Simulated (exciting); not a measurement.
Consider ZnF2, space group P4_2/mnm.

```
Zn F
1.0
     4.70480    0.00000    0.00000
     0.00000    4.70480    0.00000
     0.00000    0.00000    3.13380
Zn F
2 4
Direct
  0.50000 0.50000 0.50000
  0.00000 0.00000 0.00000
  0.80240 0.19760 0.50000
  0.69760 0.69760 0.00000
  0.19760 0.80240 0.50000
  0.30240 0.30240 0.00000
```

Absorber: atom 1, with 2 F at 2.01 Å and 4 F at 2.05 Å (octahedral, site symmetry mmm). Method: exciting, all-electron LAPW+lo, PBEsol, exchange and screened direct term (singlet BSE), 3×3×5 shifted k points, 25 conduction bands, |G+q| up to 3 bohr⁻¹, full RPA screening with nempty = 51, Lorentzian half width 0.83 eV.

Question: Predict the Zn K near-edge structure at this level.

Bound core exciton? No bright one: the first bright state (over 5 % of the brightest) lies at 2.14 eV from the Kohn–Sham onset and at 1.67 eV from the lowest bare transition of its own mesh; weaker or dark states reach down to -1.59 eV. Maxima (height): 5.0 eV (1.00), 7.3 eV (0.83) and 16.7 eV (0.30).

Energy from the Kohn–Sham onset, core level to the lowest empty state found on the meshes used; Im ε in relative units:

```csv
E (eV),Im ε
-4.5,0.02
-4.0,0.03
-3.5,0.03
-3.0,0.04
-2.5,0.04
-2.0,0.05
-1.5,0.06
-1.0,0.07
-0.5,0.09
0.0,0.13
0.5,0.17
1.0,0.23
1.5,0.30
2.0,0.40
2.5,0.54
3.0,0.70
3.5,0.87
4.0,0.96
4.5,0.96
5.0,1.00
5.5,0.93
6.0,0.81
6.5,0.78
7.0,0.82
7.5,0.82
8.0,0.76
8.5,0.68
9.0,0.61
9.5,0.56
10.0,0.49
10.5,0.43
11.0,0.39
11.5,0.37
12.0,0.35
12.5,0.33
13.0,0.34
13.5,0.33
14.0,0.28
14.5,0.25
15.0,0.24
15.5,0.25
16.0,0.27
16.5,0.30
17.0,0.29
17.5,0.26
18.0,0.24
18.5,0.22
19.0,0.21
19.5,0.20
20.0,0.18
20.5,0.17
21.0,0.17
21.5,0.17
22.0,0.17
22.5,0.16
```

Binding energies aren't converged on 45 k points, and fine structure above the first lines is partly noise of the mesh. The kernel cutoff is low for a compact core orbital, so the effect of exchange is a lower bound. The zero comes from the unshifted 3×3×5 ground-state mesh; it is exact only where the band minimum lies on that mesh. The structure is a published determination, not relaxed.

Measured cost of this study's runs, whether or not they are used above (exciting, PBEsol, LAPW, ZnF2, 6 atoms, k-mesh 3×3×5), all on 2 MPI ranks of Intel Xeon at 2.50GHz (Skylake/Cascade Lake), shared host:

| run | empty bands | runs | wall time |
| --- | --- | --- | --- |
| SCF | – | 2 | 3 to 3.9 min each |
| core-level BSE | 25 | 1 | 49 min |

Each time is that of one step. Some steps read the files of earlier runs, which need not all be listed here.

[Banner, clock and machine lines of the logs are left out without a mark of their own.]

[Logs are printed without paths, hosts, clocks, repeated set-up lines and the standing remarks that a program may print on its own settings, such as how far it seeks lower states.]

[Hosts, paths, dates, database ids (printed as entryN), source tags and the programs' standing remarks are cut or masked in the printed files.]
